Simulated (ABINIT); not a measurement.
Two runs on Ca2Pb (Fm-3m).

Symmetry: Fm-3m, No. 225, cubic system. The conventional cell has a = 7.603 Å, b = 7.603 Å, c = 7.603 Å, α = 90.00°, β = 90.00°, γ = 90.00°. Nearest to Ca lie 4 Pb at 3.29 Å. Nearest to Pb lie 8 Ca at 3.29 Å. Farther neighbours are not listed.

```xyz
3
Lattice="0.0000 3.8016 3.8016 3.8016 0.0000 3.8016 3.8016 3.8016 0.0000" Properties=species:S:1:pos:R:3 pbc="T T T"
Ca    5.7024    5.7024    5.7024
Ca    1.9008    1.9008    1.9008
Pb    0.0000    0.0000    0.0000
```

The cell and positions are those that the Materials Project relaxed with its own functionals (PBE, PBE+U or r2SCAN), kept fixed. Spin-orbit coupling is left out unless a run names it.

The first (ABINIT, G0W0 on LDA, norm-conserving files, 2×2×2 mesh, 99 bands, screening to 122.5 eV, Godby-Needs plasmon pole) moved the gap on the mesh from 0.67 eV to 1.22 eV.

Question: What gap does the second give (ABINIT, one-shot SEX on LDA, norm-conserving files, 2×2×2 mesh, 99 bands, screening to 122.5 eV, static)?

0.17 eV, that is −1.05 eV from the first. Screened exchange alone lacks the Coulomb hole, so its gap is no guide.

The 2×2×2 mesh is coarse for this cell, which bears on the long-range parts of exchange and screening.

Where an edge is built on 6p states of lead, bismuth or thallium, scalar-relativistic gaps usually stand too wide, by a few tenths to over one eV.

Wall times in the study that this comes from, which may hold more runs than are used here (ABINIT, LDA, Ca2Pb, 3 atoms, k-mesh 2×2×2, cutoff 30 Ha), all on 1 thread of Intel Xeon Platinum 8375C at 2.90GHz (Ice Lake), shared host:

| run | bands | screening cutoff | frequencies | wall time |
| --- | --- | --- | --- | --- |
| states at fixed density | 107 | – | – | 82 s |
| screening | 99 | 4.5 Ha | plasmon pole | 29 s |
| G0W0 self-energy | 99 | 4.5 Ha | plasmon pole | 30 s |
| one-shot SEX self-energy | 99 | 4.5 Ha | – | 6.2 s |

Each time is that of one step. Some steps read the files of earlier runs, which need not all be listed here.

[Paths, hosts, dates, memory and timing lines, banners, echoed tables and standing remarks are left out of the program output.]

[Logs are printed without paths, hosts, clocks, repeated set-up lines and the standing remarks that a program may print on its own settings, such as how far it seeks lower states.]

[Runs of the session that timed out or met a known fault of the program may be left out.]

[Hosts, paths, dates, database ids (printed as entryN), source tags and the programs' standing remarks are cut or masked in the printed files.]

[G0W0 gaps are taken among the corrected bands and points alone; a level outside them can change the order at an edge.]

[Where the unnamed code stands beside ABINIT at settings called matched, ABINIT's density can come from a denser mesh and the files from another edition; pairs whose starting gaps differed by over 0.03 eV were left out, so agreement reads better than it is.]
